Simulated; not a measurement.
# KMnF3: parallel and opposed starts, part 2 of 2

A self-consistent run ends on one state, which hangs on the start. Several orders of KMnF3 are therefore started and their energies compared.

Plane-wave spin-polarised DFT; first run at LDA with U = 4 eV on Mn d; each input names its own settings.

So far, largest site moment (μB): step 2 (run 1 (ferro +)) 4.20; step 3 (order 2, typed as antiferro q=(1/2,1/2,1/2) +−) 4.17; step 4 (run 3 (antiferro q=(0,1/2,1/2) +−)) 4.18.

## (5) Start 4: antiferro q=(0,0,1/2) +−

Level of this step: LDA with U = 4 eV on Mn d; plane-wave spin-polarised DFT, collinear, default PAW files, self-consistent single point.

To compare like with like, the orbital state of the lowest run so far is carried over.

The cell is doubled to 10 atoms to hold this order.

This run holds the same structure in another cell (b 8.379 → 4.189 Å, c 5.925 → 8.379 Å, α 45.0 → 90.0°).

The input, input.yaml:

```yaml
crystal:
  lattice:
    - [4.1893, 0.0, 0.0]
    - [0.0, 4.1893, 0.0]
    - [0.0, 0.0, 8.3786]
  atoms:
    - { symbol: K, position: [0.5, 0.5, 0.25] }
    - { symbol: K, position: [0.5, 0.5, 0.75] }
    - { symbol: Mn, position: [0.0, 0.0, 0.0], spin: 4.5 }
    - { symbol: Mn, position: [0.0, 0.0, 0.5], spin: -4.5 }
    - { symbol: F, position: [0.5, 0.0, 0.0] }
    - { symbol: F, position: [0.5, 0.0, 0.5] }
    - { symbol: F, position: [0.0, 0.5, 0.0] }
    - { symbol: F, position: [0.0, 0.5, 0.5] }
    - { symbol: F, position: [0.0, 0.0, 0.25] }
    - { symbol: F, position: [0.0, 0.0, 0.75] }
magnetization:
  spin_polarized: true
kpoints:
  mp_grid: { grid: [6, 6, 3] }
hamiltonian:
  xc: lda
  hubbard:
    occupation_matrices:
      a1_more:
        matrix:
          - [0.994, 0.0, 0.0, 0.0, 0.0]
          - [0.0, 0.998, 0.0, 0.0, 0.0]
          - [0.0, 0.0, 0.998, 0.0, 0.0]
          - [0.0, 0.0, 0.0, 0.994, 0.0]
          - [0.0, 0.0, 0.0, 0.0, 0.998]
      a1_less:
        matrix:
          - [0.089, 0.0, 0.0, 0.0, 0.0]
          - [0.0, 0.0307, 0.0, 0.0, 0.0]
          - [0.0, 0.0, 0.0307, 0.0, 0.0]
          - [0.0, 0.0, 0.0, 0.089, 0.0]
          - [0.0, 0.0, 0.0, 0.0, 0.0307]
    sites:
      - { site: 2, l: d, u_eff: 4.0, starting_ns: [{ spin: up, occupation_matrix: a1_more }, { spin: down, occupation_matrix: a1_less }] }
      - { site: 3, l: d, u_eff: 4.0, starting_ns: [{ spin: up, occupation_matrix: a1_less }, { spin: down, occupation_matrix: a1_more }] }
    projectors: ortho-atomic
scf:
  occupations: { method: fermi_dirac, width: 0.1 }
  lower_state_search: "off"
checkpoint:
  write: ground.run
  compress: false
  write_wavefunctions: false
  write_every: 100000
```

Command:

```bash
> dft run input.yaml --threads 4 --pin off --max-ram 8192MiB --backend cpu --events-out ev --progress --plain --runs-dir out
```

Numbers of over 12 decimals in the logs are rounded to 6 here.

Output:

```text
[...]
Crystal: 10 atoms, lattice volume = 147.046 Å³
Basis set: ecut = 420 eV, 2841 PW (Γ)
Bands: 60, of which v1, the nominal top of the filled ones, is band 45 counted from 1 (44 counted from 0)
Symmetry: 16 space group operations
[...]
k-points: 20 of 108
[...]
Starting moments: Σ|m| = 9 μB on 2 of 10 sites
[...]
Free energy (F): -15443.953298 eV
[...]
Internal energy: -15443.953298 eV  (E = F + TS)
E sigma→0 (E₀):  -15443.953298 eV
Entropy (-TS):   -0.000000 eV (-0.000 meV/atom)
Fermi energy:    7.078971 eV
[...]
--- Specified on-site occupations, and those of the state reported ---
  electrons in the specified blocks: 10.5042 specified, 10.4914 found
[...]
Occupation matrices written to <dir>
[key lines of the parts left out:]
SCF converged after 13 iterations
Magnetization: 0.0000 μB (45.0000 up, 45.0000 down)
```

Run time: 3.8 s. Hardware: 4 threads of Arm Neoverse V2, shared host; peak memory 0.72 GiB; 14 s of CPU time.

The run ends antiferromagnetic, with moments up to 4.19 μB, 2.54 meV an atom below the first run in free energy.

## (6) Order 5, typed as ferro +

The same order again, its shells started from the orbital state of the lowest run.

The input, input.yaml:

```yaml
crystal:
  lattice:
    - [4.1893, 0.0, 0.0]
    - [0.0, 4.1893, 0.0]
    - [0.0, 0.0, 4.1893]
  atoms:
    - { symbol: K, position: [0.5, 0.5, 0.5] }
    - { symbol: Mn, position: [0.0, 0.0, 0.0], spin: 4.5 }
    - { symbol: F, position: [0.5, 0.0, 0.0] }
    - { symbol: F, position: [0.0, 0.5, 0.0] }
    - { symbol: F, position: [0.0, 0.0, 0.5] }
magnetization:
  spin_polarized: true
kpoints:
  mp_grid: { grid: [6, 6, 6] }
hamiltonian:
  xc: lda
  hubbard:
    occupation_matrices:
      a1_more:
        matrix:
          - [0.994, 0.0, 0.0, 0.0, 0.0]
          - [0.0, 0.998, 0.0, 0.0, 0.0]
          - [0.0, 0.0, 0.998, 0.0, 0.0]
          - [0.0, 0.0, 0.0, 0.994, 0.0]
          - [0.0, 0.0, 0.0, 0.0, 0.998]
      a1_less:
        matrix:
          - [0.089, 0.0, 0.0, 0.0, 0.0]
          - [0.0, 0.0307, 0.0, 0.0, 0.0]
          - [0.0, 0.0, 0.0307, 0.0, 0.0]
          - [0.0, 0.0, 0.0, 0.089, 0.0]
          - [0.0, 0.0, 0.0, 0.0, 0.0307]
    sites:
      - { site: 1, l: d, u_eff: 4.0, starting_ns: [{ spin: up, occupation_matrix: a1_more }, { spin: down, occupation_matrix: a1_less }] }
    projectors: ortho-atomic
scf:
  occupations: { method: fermi_dirac, width: 0.1 }
  lower_state_search: "off"
checkpoint:
  write: ground.run
  compress: false
  write_wavefunctions: false
  write_every: 100000
```

Output:

```text
[...]
Crystal: 5 atoms, lattice volume = 73.523 Å³
Basis set: ecut = 420 eV, 1419 PW (Γ)
Bands: 30, of which v1, the nominal top of the filled ones, is band 23 counted from 1 (22 counted from 0)
Symmetry: 48 space group operations
[...]
k-points: 20 of 216
[...]
Starting moments: Σ|m| = 4.5 μB on 1 of 5 sites
[...]
Free energy (F): -7721.963933 eV
[...]
Internal energy: -7721.963932 eV  (E = F + TS)
E sigma→0 (E₀):  -7721.963932 eV
Entropy (-TS):   -0.000001 eV (-0.000 meV/atom)
Fermi energy:    7.046775 eV
[...]
--- Specified on-site occupations, and those of the state reported ---
  electrons in the specified blocks: 5.2521 specified, 5.2412 found
[...]
Occupation matrices written to <dir>
[key lines of the parts left out:]
SCF converged after 13 iterations
Magnetization: 5.0000 μB (25.0000 up, 20.0000 down)
```

Wall time 1.7 s (4 threads); peak memory 0.44 GiB; 6 s of CPU time.

The run ends ferromagnetic, with moments up to 4.20 μB.

It ends on the same state as the earlier run of this order.

## (7) Ranking

Lowest of the starts tried; no proof of the ground state. Ranking, by row:

| typed order | final state | order kept | energy over the lowest (meV an atom) | energy (meV a magnetic atom) | largest moment (μB) | net moment (μB a cell) | atoms |
| --- | --- | --- | --- | --- | --- | --- | --- |
| antiferro q=(1/2,1/2,1/2) +- | antiferromagnetic | yes | 0 | 0 | 4.171 | 0 | 10 |
| antiferro q=(0,1/2,1/2) +- | antiferromagnetic | yes | 2.121 | 10.61 | 4.178 | 0 | 10 |
| antiferro q=(0,0,1/2) +- | antiferromagnetic | yes | 4.446 | 22.23 | 4.187 | 0 | 10 |
| ferro + | ferromagnetic | yes | 6.989 | 34.95 | 4.195 | 5 | 5 |

## (8) Check by the couplings

Couplings from a run on the lowest state (constrained moments), the nearest shells, then any above a tenth of the largest J:

| pair | distance (Å) | mean J (meV) | range within the shell (meV) |
| --- | --- | --- | --- |
| Mn–Mn | 4.19 | -2.83 | 0 |
| Mn–Mn | 5.92 | -0.0375 | 0 |
| Mn–Mn | 7.26 | -0.00158 | 0 |
| Mn–Mn | 8.38 | 0.00853 | 0 |
| Mn–Mn | 9.37 | 9.0e-5 | 0 |

With E = −Σ J e·e over ordered pairs, summed pair by pair out to 10.26 Å, the orders cost (meV a magnetic atom):

| typed order | self-consistent | from the couplings |
| --- | --- | --- |
| antiferro q=(1/2,1/2,1/2) +- | 0.0 | 0.0 |
| antiferro q=(0,1/2,1/2) +- | 10.6 | 10.8 |
| antiferro q=(0,0,1/2) +- | 22.2 | 22.0 |
| ferro + | 34.9 | 34.0 |

## (9) What came out

| Quantity | Value |
| --- | --- |
| lowest state found | antiferromagnetic (typed antiferro q=(1/2,1/2,1/2) +−) |
| largest site moment in that state | 4.17 μB |
| net moment a cell in that state | 0 μB |
| next state | antiferromagnetic, 10.6 meV a magnetic atom higher |

Of the runs that finished, the antiferromagnetic state from the start «antiferro q=(1/2,1/2,1/2) +−» lies lowest, with moments up to 4.17 μB, 11 meV a magnetic atom below the next, another antiferromagnetic state. The moments on Mn change by no more than 1 % between the orders, so they keep their size. The couplings rank the orders as the self-consistent runs do; the largest miss is 0.948 meV, on an order at 34.9 meV.

What this leaves open: Only 4 distinct collinear end states were compared; further patterns, canted and longer-period orders are not in the ranking. The cell is a database entry; whether it is the phase that this substance takes at low temperature was not checked, so the results belong to this structure alone. The program's own search for lower states was off in the run that this rests on.

[Logs and program files are shortened in this print: banners, set-up blocks, solver, clock and traceback lines can be left out without a mark of their own.]

[Logs are printed without paths, hosts, clocks, repeated set-up lines and the standing remarks that a program may print on its own settings, such as how far it seeks lower states.]

[Hosts, paths, dates, database ids (printed as entryN), source tags and the programs' standing remarks are cut or masked in the printed files.]

[Where a cell is said to come from a database of computed structures, the database is the Materials Project.]
